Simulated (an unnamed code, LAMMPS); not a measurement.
## Glassy CaAl2SiO6 (130 atoms): a short ab initio trajectory

How do the atoms of glassy CaAl2SiO6 (130 atoms) move, and what local order do they keep?

Main program and level: unnamed code; Kohn-Sham DFT, PBE, PAW (set soft_2), plane waves.

**Experiments to compare with.** A Ca0.33Al0.67Si0.33O2 glass plate was measured by high-energy x-ray diffraction at 20 K and the Si-O distance was fitted in the PDF (“Polyhedral units and network connectivity in calcium aluminosilicate glasses from high-energy x-ray diffraction”, 2000, arxiv:cond-mat/0007490): nearest Si–O distance 1.6 Å; nearest Al–O distance 1.75 Å; number of O about Al 3.95; nearest Ca–O distance 2.34 Å; number of O about Ca 5.3.

## Step 1: Set-up

The cell holds 130 atoms: 26 Al, 13 Ca, 78 O and 13 Si. Cell: a = 11.756 Å, b = 11.756 Å, c = 11.756 Å, α = 90.0°, β = 90.0°, γ = 90.0°. 130 atoms (26 Al, 13 Ca, 78 O, 13 Si) placed at random at 2.9 g/cm³, melted at 4500 K for 20 ps at fixed volume with the Morse and Coulomb pair potential with partial charges (Pedone, Malavasi, Menziani, Cormack and Segre, J. Phys. Chem. B 110, 11780 (2006)). Quenched from 4500 K to 300 K at 10 K/ps and fixed volume, held 5 ps.

What the set-up can't give: The quench rate of 10 K/ps far exceeds what a furnace or splat quench reaches, so expect more defects and frozen-in strain than in a real sample. The starting topology of bonds comes from the classical model. Sampling is at Γ alone, for a cell whose shortest periodic width is 12 Å.

## Step 2: Single point at the start

A single point comes first, to see the forces before anything moves.

input.yaml reads:

```yaml
crystal:
  lattice:
    - [11.7561, 0.0, 0.0]
    - [0.0, 11.7561, 0.0]
    - [0.0, 0.0, 11.7561]
  atoms:
    - { symbol: Al, position: [0.23093, 0.36923, 0.4575] }
    - { symbol: Al, position: [0.30399, 0.26528, 0.02212] }
    - { symbol: Al, position: [0.30872, 0.9834, 0.04934] }
    - { symbol: Al, position: [0.10475, 0.60583, 0.49508] }
    [... 120 atom lines left out ...]
    - { symbol: Si, position: [0.63791, 0.9454, 0.3538] }
    - { symbol: Si, position: [0.76221, 0.38187, 0.6995] }
    - { symbol: Si, position: [0.21984, 0.44427, 0.20798] }
    - { symbol: Si, position: [0.96119, 0.20399, 0.23365] }
    - { symbol: Si, position: [0.45927, 0.81602, 0.19394] }
    - { symbol: Si, position: [0.29332, 0.75456, 0.39328] }
kpoints:
  mp_grid: { grid: [1, 1, 1] }
hamiltonian:
  xc: pbe
scf:
  occupations: { method: fixed }
output:
  forces: true
```

Launch:

```bash
$ dft run input.yaml --threads 4 --pin off --max-ram 8192MiB --backend cpu --events-out ev --progress --plain --runs-dir out
```

Wall time 35 s (4 threads of Arm Neoverse N1, shared host); peak memory 2.1 GiB; 2.3 min of CPU time.

Read from the output:

```yaml
free_energy: -90289.0417 eV
free_energy_per_atom: -694.5311 eV/atom
scf_cycles: 9
r_m_s_force_component: 1.27 eV/Å
longest_force: 4.208 eV/Å
fermi_energy: 5.21 eV
```

The r.m.s. force component of 1.3 eV/Å sets the starting point.

Length of the force by element:

| element | coordination | atoms | mean length of the force (eV/Å) | spread | least | most |
| --- | --- | --- | --- | --- | --- | --- |
| Al | all | 26 | 2.15 | 0.802 | 0.713 | 3.83 |
| Ca | all | 13 | 0.862 | 0.461 | 0.302 | 1.85 |
| O | all | 78 | 1.97 | 0.935 | 0.309 | 4.21 |
| Si | all | 13 | 2.75 | 0.949 | 0.685 | 4.03 |

## Step 3: Dynamics at 600 K

A Nosé–Hoover thermostat steers the temperature while disturbing the dynamics little. The time step is 1.0 fs.

Edit input.yaml of step 2 so:

```diff
@@ -15 +15,8 @@
   forces: true
+md:
+  timestep: 1.0
+  n_steps: 170
+  ensemble: nvt_nose_hoover
+  temperature: 600
+  initial_velocities: maxwell_boltzmann
+  seed: 5187
```

Elapsed: 63 min, on 4 threads; peak memory 2.3 GiB.

The program notes that it switched symmetry off.

The trajectory, sampled:

| time (fs) | T (K) | potential (meV/atom) | conserved (meV/atom) |
| --- | --- | --- | --- |
| 0.0 | 600 | 0.0 | 0.00 |
| 11.0 | 711 | -14.4 | -0.09 |
| 23.0 | 603 | -0.8 | -0.04 |
| 34.0 | 561 | 4.3 | -0.01 |
| 45.0 | 656 | -8.3 | -0.08 |
| 57.0 | 575 | 1.6 | -0.03 |
| 68.0 | 565 | 2.6 | -0.05 |
| 79.0 | 590 | -1.0 | -0.04 |
| 91.0 | 620 | -5.2 | -0.05 |
| 102.0 | 620 | -5.6 | -0.04 |
| 113.0 | 682 | -14.2 | -0.07 |
| 125.0 | 631 | -8.7 | -0.06 |
| 136.0 | 558 | -0.5 | -0.04 |
| 147.0 | 584 | -5.0 | -0.06 |
| 159.0 | 588 | -7.0 | -0.06 |
| 170.0 | 583 | -7.9 | -0.06 |

Mean square displacement from the first frame to the last: Al 0.083 Å², Ca 0.095 Å², O 0.11 Å², Si 0.076 Å².

The mean square displacement by time lag:

| time lag (fs) | Al (Å²) | Ca (Å²) | O (Å²) | Si (Å²) |
| --- | --- | --- | --- | --- |
| 1.0 | 5.5e-5 | 3.3e-5 | 9.6e-5 | 5.7e-5 |
| 4.0 | 8.7e-4 | 5.3e-4 | 0.00152 | 9.0e-4 |
| 8.0 | 0.00334 | 0.00208 | 0.00583 | 0.00340 |
| 15.0 | 0.0104 | 0.00711 | 0.0179 | 0.0100 |
| 18.0 | 0.0140 | 0.0101 | 0.0239 | 0.0130 |
| 22.0 | 0.0188 | 0.0147 | 0.0319 | 0.0166 |
| 25.0 | 0.0223 | 0.0185 | 0.0377 | 0.0189 |
| 29.0 | 0.0266 | 0.0241 | 0.0452 | 0.0214 |
| 36.0 | 0.0328 | 0.0348 | 0.0576 | 0.0253 |
| 39.0 | 0.0349 | 0.0397 | 0.0628 | 0.0271 |
| 43.0 | 0.0374 | 0.0462 | 0.0698 | 0.0296 |
| 46.0 | 0.0391 | 0.0511 | 0.075 | 0.0316 |
| 50.0 | 0.0411 | 0.0575 | 0.0816 | 0.0342 |
| 57.0 | 0.0445 | 0.0686 | 0.0919 | 0.0386 |
| 60.0 | 0.0460 | 0.0731 | 0.0957 | 0.0404 |
| 64.0 | 0.0482 | 0.0790 | 0.100 | 0.0427 |
| 67.0 | 0.0499 | 0.0832 | 0.103 | 0.0445 |
| 71.0 | 0.0524 | 0.0886 | 0.107 | 0.0470 |
| 78.0 | 0.0569 | 0.0974 | 0.112 | 0.0520 |
| 81.0 | 0.0589 | 0.101 | 0.113 | 0.0542 |
| 85.0 | 0.0615 | 0.105 | 0.115 | 0.0571 |

Over the second half of 170 fs the temperature averages 609 K with swings of 38 K r.m.s. The conserved energy stays within 0.12 meV/atom. From first frame to last O has the largest mean square displacement, 0.11 Å² at the end; the farthest move is 0.79 Å. The count of bonds goes from 241 in the first frame to 238 in the last, by one set of cutoffs: 9 pairs passed out of them and 6 came within. The run spans 0.17 ps, too short for its means to be equilibrium values.

## Step 4: Distances and neighbours late in the run

The g(r) is a mean over the second half; what follows it is taken at the last frame.

Bonds before and after, by the cutoffs listed below:

| pair | bonds before | bonds after | mean before (Å) | mean after (Å) | spread before (Å) | spread after (Å) |
| --- | --- | --- | --- | --- | --- | --- |
| O-Al | 108 | 108 | 1.787 | 1.819 | 0.094 | 0.084 |
| O-Ca | 81 | 78 | 2.563 | 2.478 | 0.202 | 0.185 |
| O-Si | 52 | 52 | 1.617 | 1.660 | 0.064 | 0.058 |

Density 2.90 g/cm³, 12.50 Å³ an atom.

Mean of 14 frames. g(r), total and by pair (bins of 0.2 Å):

| r (Å) | total | O-O | O-Al | O-Ca | O-Si | Al-Al | Al-Ca |
| --- | --- | --- | --- | --- | --- | --- | --- |
| 1.50 | 0.29 | 0.00 | 0.00 | 0.00 | 2.46 | 0.00 | 0.00 |
| 1.70 | 2.46 | 0.00 | 5.47 | 0.00 | 9.51 | 0.00 | 0.00 |
| 1.90 | 1.15 | 0.00 | 4.72 | 0.00 | 0.16 | 0.00 | 0.00 |
| 2.10 | 0.12 | 0.00 | 0.34 | 0.33 | 0.00 | 0.00 | 0.00 |
| 2.30 | 0.43 | 0.10 | 0.08 | 3.17 | 0.00 | 0.00 | 0.00 |
| 2.50 | 0.83 | 1.15 | 0.22 | 2.94 | 0.03 | 0.15 | 0.00 |
| 2.70 | 1.20 | 2.70 | 0.11 | 1.29 | 0.09 | 0.54 | 0.00 |
| 2.90 | 1.08 | 2.17 | 0.30 | 0.49 | 0.16 | 1.64 | 0.59 |
| 3.10 | 1.21 | 1.59 | 0.52 | 0.51 | 0.37 | 3.97 | 1.89 |
| 3.30 | 1.17 | 1.11 | 0.76 | 0.66 | 0.78 | 3.29 | 2.42 |
| 3.50 | 0.98 | 0.70 | 1.07 | 0.84 | 1.10 | 1.22 | 2.14 |
| 3.70 | 0.92 | 0.56 | 1.26 | 0.74 | 1.17 | 0.12 | 1.96 |
| 3.90 | 0.96 | 0.62 | 1.19 | 0.93 | 1.50 | 0.55 | 1.46 |
| 4.10 | 1.10 | 0.60 | 1.54 | 1.25 | 1.85 | 0.45 | 0.82 |
| 4.30 | 1.10 | 0.69 | 1.75 | 1.10 | 1.48 | 0.40 | 0.79 |
| 4.50 | 1.02 | 0.88 | 1.46 | 0.98 | 1.04 | 0.58 | 0.72 |
| 4.70 | 1.01 | 1.13 | 0.97 | 1.28 | 0.78 | 0.66 | 0.69 |
| 4.90 | 1.00 | 1.27 | 0.69 | 1.29 | 0.68 | 0.87 | 0.70 |
| 5.10 | 0.97 | 1.33 | 0.51 | 1.06 | 0.76 | 1.12 | 0.54 |
| 5.30 | 0.93 | 1.19 | 0.60 | 1.03 | 0.69 | 1.56 | 0.63 |
| 5.50 | 0.94 | 1.14 | 0.73 | 0.96 | 0.71 | 1.15 | 0.83 |
| 5.70 | 0.99 | 1.08 | 0.93 | 0.84 | 0.98 | 0.99 | 0.97 |

Bonds by pair of elements; cutoffs follow the first minimum of g(r), held within bounds set by covalent radii, and pairs that aren't listed don't count as bonded:

| pair A-B | cutoff (Å) | bonds | mean length (Å) | spread (Å) | shortest (Å) | B about A | A about B |
| --- | --- | --- | --- | --- | --- | --- | --- |
| O-Al | 2.27 | 108 | 1.82 | 0.084 | 1.68 | 1.39 | 4.15 |
| O-Ca | 2.98 | 78 | 2.48 | 0.185 | 2.07 | 1 | 6 |
| O-Si | 2.16 | 52 | 1.66 | 0.058 | 1.56 | 0.667 | 4 |

How many atoms have how many bonded neighbours:

| element | mean | 2 | 3 | 4 | 5 | 6 | 7 | 8 |
| --- | --- | --- | --- | --- | --- | --- | --- | --- |
| Al | 4.15 | 0 | 0 | 22 | 4 | 0 | 0 | 0 |
| Ca | 6 | 0 | 0 | 0 | 4 | 6 | 2 | 1 |
| O | 3.05 | 10 | 54 | 14 | 0 | 0 | 0 | 0 |
| Si | 4 | 0 | 0 | 13 | 0 | 0 | 0 | 0 |

Bond angles (no mean is given where the spread exceeds 20°):

| angle | count | mean (°) | spread (°) |
| --- | --- | --- | --- |
| O-Ca-O | 200 | - | - |
| O-Al-O | 172 | 108 | 16.7 |
| Al-O-Ca | 86 | 107 | 16.9 |
| O-Si-O | 78 | 109 | 8 |
| Al-O-Al | 54 | 122 | 17.3 |

Oxygen atoms by the number of network formers (Si, P, Ge, B, Al, As, Ga) bound to them:

| network formers bound to O | O atoms | per cent |
| --- | --- | --- |
| 0 | 0 | 0 |
| 1 | 10 | 12.8 |
| 2 | 54 | 69.2 |
| 3 | 14 | 17.9 |

Network units: each former by its oxygen neighbours and how many of them bridge to another former:

| former | O neighbours | bridging O | atoms |
| --- | --- | --- | --- |
| Si | 4 | 2 | 1 |
| Si | 4 | 3 | 5 |
| Si | 4 | 4 | 7 |
| Al | 4 | 3 | 3 |
| Al | 4 | 4 | 19 |
| Al | 5 | 5 | 4 |

Bond length by coordination (bonds to H left out):

| element | coordination | atoms | mean bond length (Å) |
| --- | --- | --- | --- |
| Al | 4 | 22 | 1.80 |
| Al | 5 | 4 | 1.88 |
| Ca | 5 | 4 | 2.45 |
| Ca | 6 | 6 | 2.48 |
| Ca | 7 | 2 | 2.50 |
| Ca | 8 | 1 | 2.53 |
| O | 2 | 10 | 1.69 |
| O | 3 | 54 | 1.97 |
| O | 4 | 14 | 2.19 |

Rings of the network by King's shortest-path rule, up to 12 atoms, one path for each pair of neighbours; H, halogens, alkali and alkaline-earth atoms are left out, and the last column divides by all other atoms, bonded or not:

| ring size (atoms) | rings | per network atom |
| --- | --- | --- |
| 4 | 3 | 0.026 |
| 6 | 9 | 0.077 |
| 8 | 23 | 0.197 |
| 10 | 26 | 0.222 |
| 12 | 27 | 0.231 |

For some of the pairs, g(r) has its first main peak near 2.7 Å (O-O), 1.8 Å (O-Al), 2.4 Å (O-Ca), 1.6 Å (O-Si), 3.1 Å (Al-Al) and 3.2 Å (Al-Ca). Counting bonds as in the table, 85 % of Al atoms have 4, 46 % of Ca atoms have 6, 69 % of O atoms have 3 and all Si atoms have 4 bonded neighbours. 69 % of the oxygens bridge two formers (Si and Al) and 13 % are non-bridging; 18 % join three. The commonest Al unit has 4 oxygens, 4 of them shared with other formers (19 of 26 atoms). Rings of 12 atoms are the most common (31 % of those counted); sizes run from 4 to 12, where the search stops.

## Step 5: Single point at the last frame

The last frame is solved once more, with the analyses that the dynamics left out.

input.yaml reads:

```yaml
crystal:
  lattice:
    - [11.7561, 0.0, 0.0]
    - [0.0, 11.7561, 0.0]
    - [0.0, 0.0, 11.7561]
  atoms:
    - { symbol: Al, position: [0.25765, 0.36182, 0.46029] }
    - { symbol: Al, position: [0.31923, 0.26277, 0.04034] }
    - { symbol: Al, position: [0.31463, 0.98349, 0.06222] }
    - { symbol: Al, position: [0.11145, 0.5888, 0.48922] }
    [... 120 atom lines left out ...]
    - { symbol: Si, position: [0.6396, 0.9411, 0.35266] }
    - { symbol: Si, position: [0.77361, 0.37647, 0.67026] }
    - { symbol: Si, position: [0.2158, 0.43198, 0.20772] }
    - { symbol: Si, position: [0.93674, 0.20708, 0.21503] }
    - { symbol: Si, position: [0.45239, 0.81185, 0.20293] }
    - { symbol: Si, position: [0.3006, 0.77446, 0.39974] }
kpoints:
  mp_grid: { grid: [1, 1, 1] }
hamiltonian:
  xc: pbe
scf:
  occupations: { method: fixed }
output:
  forces: true
  stress: true
  populations: true
  dos:
    method: { smearing: { sigma: 0.15 } }
    de: 0.1
    projected: { site_lists: { Al: [Al], Ca: [Ca], O: [O], Si: [Si] } }
  eigenvalues: true
  write_density: true
  write_potential: true
  volumetric_format: npy
  elf: true
```

Elapsed: 72 s, on 4 threads; peak memory 2.4 GiB.

Numbers from this run:

- free energy: -90290.0721 eV
- free energy per atom: -694.5390 eV/atom
- SCF cycles: 9
- pressure: -0.6757 GPa
- r.m.s. force component: 0.9905 eV/Å
- longest force: 3.927 eV/Å
- Fermi energy: 5.379 eV
- gap (highest filled to lowest empty level): 3.113 eV
- spilling of the projection: 0.0118

Neighbours are counted within 2.27 Å (O-Al), 2.98 Å (O-Ca), 2.16 Å (O-Si), the cutoffs taken from the dynamics.

Length of the force by element and coordination:

| element | coordination | atoms | mean length of the force (eV/Å) | spread | least | most |
| --- | --- | --- | --- | --- | --- | --- |
| Al | all | 26 | 1.58 | 0.714 | 0.445 | 2.84 |
| Al | 4 | 22 | 1.52 | 0.685 | 0.445 | 2.79 |
| Al | 5 | 4 | 1.95 | 0.756 | 0.868 | 2.84 |
| Ca | all | 13 | 0.781 | 0.311 | 0.347 | 1.40 |
| Ca | 5 | 4 | 0.764 | 0.377 | 0.476 | 1.40 |
| Ca | 6 | 6 | 0.706 | 0.219 | 0.347 | 1.05 |
| Ca | 7 | 2 | 1.04 | 0.343 | 0.694 | 1.38 |
| Ca | 8 | 1 | 0.792 | 0 | 0.792 | 0.792 |
| O | all | 78 | 1.44 | 0.731 | 0.138 | 3.27 |
| O | 2 | 10 | 1.36 | 0.850 | 0.340 | 3.27 |
| O | 3 | 54 | 1.42 | 0.718 | 0.138 | 3.17 |
| O | 4 | 14 | 1.55 | 0.672 | 0.708 | 3.19 |
| Si | all | 13 | 2.54 | 0.825 | 1.31 | 3.93 |

Löwdin charges by element and coordination (they lack the spilled electrons, 0.066 e an atom on average):

| element | coordination | atoms | mean charge (e) | spread | least | most |
| --- | --- | --- | --- | --- | --- | --- |
| Al | all | 26 | 1.27 | 0.0345 | 1.20 | 1.34 |
| Al | 4 | 22 | 1.27 | 0.0349 | 1.20 | 1.34 |
| Al | 5 | 4 | 1.27 | 0.0323 | 1.23 | 1.32 |
| Ca | all | 13 | 1.79 | 0.013 | 1.77 | 1.82 |
| Ca | 5 | 4 | 1.78 | 0.006 | 1.77 | 1.79 |
| Ca | 6 | 6 | 1.79 | 0.0087 | 1.77 | 1.80 |
| Ca | 7 | 2 | 1.81 | 0.0017 | 1.81 | 1.82 |
| Ca | 8 | 1 | 1.81 | 0 | 1.81 | 1.81 |
| O | all | 78 | -0.887 | 0.0736 | -1.12 | -0.731 |
| O | 2 | 10 | -0.804 | 0.0317 | -0.865 | -0.731 |
| O | 3 | 54 | -0.885 | 0.058 | -1.02 | -0.784 |
| O | 4 | 14 | -0.954 | 0.0839 | -1.12 | -0.846 |
| Si | all | 13 | 1.65 | 0.0441 | 1.56 | 1.71 |

States in the cell by windows of 1 eV, zero at the Fermi level; the larger projections on atomic orbitals stand beside the total:

| from (eV) | to (eV) | total | O p | Al p |
| --- | --- | --- | --- | --- |
| -10 | -9 | 0.4 | 0.3 | 0.0 |
| -9 | -8 | 8.0 | 5.4 | 0.1 |
| -8 | -7 | 14.1 | 9.8 | 0.4 |
| -7 | -6 | 31.4 | 23.2 | 1.3 |
| -6 | -5 | 42.6 | 32.7 | 2.5 |
| -5 | -4 | 61.0 | 49.3 | 4.5 |
| -4 | -3 | 80.1 | 69.0 | 4.5 |
| -3 | -2 | 92.5 | 84.6 | 2.8 |
| -2 | -1 | 94.6 | 89.1 | 1.4 |
| -1 | 0 | 42.1 | 40.1 | 0.6 |
| 0 | 1 | 1.3 | 1.2 | 0.0 |
| 1 | 2 | 0.0 | 0.0 | 0.0 |
| 2 | 3 | 0.3 | 0.0 | 0.0 |
| 3 | 4 | 1.8 | 0.1 | 0.1 |
| 4 | 5 | 13.6 | 1.8 | 2.0 |

With fixed occupations the program's Fermi level is the highest filled level; weight inside the gap is the broadening of levels at its edges.

Between -26 and -10 eV lie 234 more states.

The levels nearest the highest filled one (over half full), pooled over k-points and spins:

| level less the highest filled one (eV) | occupation |
| --- | --- |
| -0.481 | 2 |
| -0.441 | 2 |
| -0.353 | 2 |
| -0.217 | 2 |
| -0.143 | 2 |
| 0 | 2 |
| 3.11 | 0 |
| 4.23 | 0 |
| 4.37 | 0 |
| 4.58 | 0 |
| 4.75 | 0 |
| 4.81 | 0 |

Mean Löwdin charges: Al +1.27, Ca +1.79, O -0.89, Si +1.65 e (they miss 1.2 % of the electrons, so they add up to more than the cell's charge).

## Step 6: Summary of results

```yaml
mean_temperature_second_half: 609.2 K
temperature_swing_second_half: 37.75 K
slope_of_the_conserved_energy_against_time_by_least_squares: -0.057 meV/atom/ps
free_energy_per_atom: -694.5390 eV/atom
pressure: -0.6757 GPa
r_m_s_force_component: 0.9905 eV/Å
spacing_of_highest_filled_and_lowest_empty_level: 3.113 eV
wall_time_of_the_3_dft_runs: 65 min
```

In words: Over the second half of 170 fs the temperature averages 609 K with swings of 38 K r.m.s. The conserved energy stays within 0.12 meV/atom. The count of bonds goes from 241 in the first frame to 238 in the last, by one set of cutoffs: 9 pairs passed out of them and 6 came within. The run spans 0.17 ps, too short for its means to be equilibrium values. Counting bonds as in the table, 85 % of Al atoms have 4, 46 % of Ca atoms have 6, 69 % of O atoms have 3 and all Si atoms have 4 bonded neighbours. 69 % of the oxygens bridge two formers (Si and Al) and 13 % are non-bridging; 18 % join three. The highest filled and lowest empty levels differ by 3.11 eV (at Γ alone); a semilocal functional tends to put such gaps too low. In a disordered cell it changes from sample to sample, and tail or defect levels can set it.

Caveats: The starting topology of bonds comes from the classical model; in DFT 9 of its 241 bonded pairs passed out of the cutoffs and 6 came within them. The pressure of a single frame lacks the kinetic term, about 0.67 GPa here.

Against the measurements quoted at the start:

| quantity | measured | this cell | difference | method of the measurement |
| --- | --- | --- | --- | --- |
| nearest Si–O distance | 1.6 Å | 1.66 Å | +3.7 % | high-energy XRD, Gaussian fit to PDF |
| nearest Al–O distance | 1.75 Å | 1.8 Å | +2.9 % | high-energy XRD, Gaussian fit to PDF |
| number of O about Al | 3.95 | 4.15 | +5.2 % | high-energy XRD, Gaussian fit to PDF |
| nearest Ca–O distance | 2.34 Å | 2.37 Å | +1.3 % | high-energy XRD, Gaussian fit to PDF |
| number of O about Ca | 5.3 | 6 | +13.2 % | high-energy XRD, Gaussian fit to PDF |

The cell differs from the measured distances by up to 3.7 % and neighbour counts by up to 13.2 %. Distances of this cell are positions of the first main peak of g(r), or bond means where the peak is narrow; means over all bonds within a cutoff lie farther out for broad shells. The network comes from the model that made the cell; in DFT 9 of its 241 bonded pairs passed out of the cutoffs and 6 came within them. Our coordination numbers hang on a cutoff, and experiments count neighbours in their own ways.

[Logs are printed without paths, hosts, clocks, repeated set-up lines and the standing remarks that a program may print on its own settings, such as how far it seeks lower states.]

[Hosts, paths, dates, database ids (printed as entryN), source tags and the programs' standing remarks are cut or masked in the printed files.]
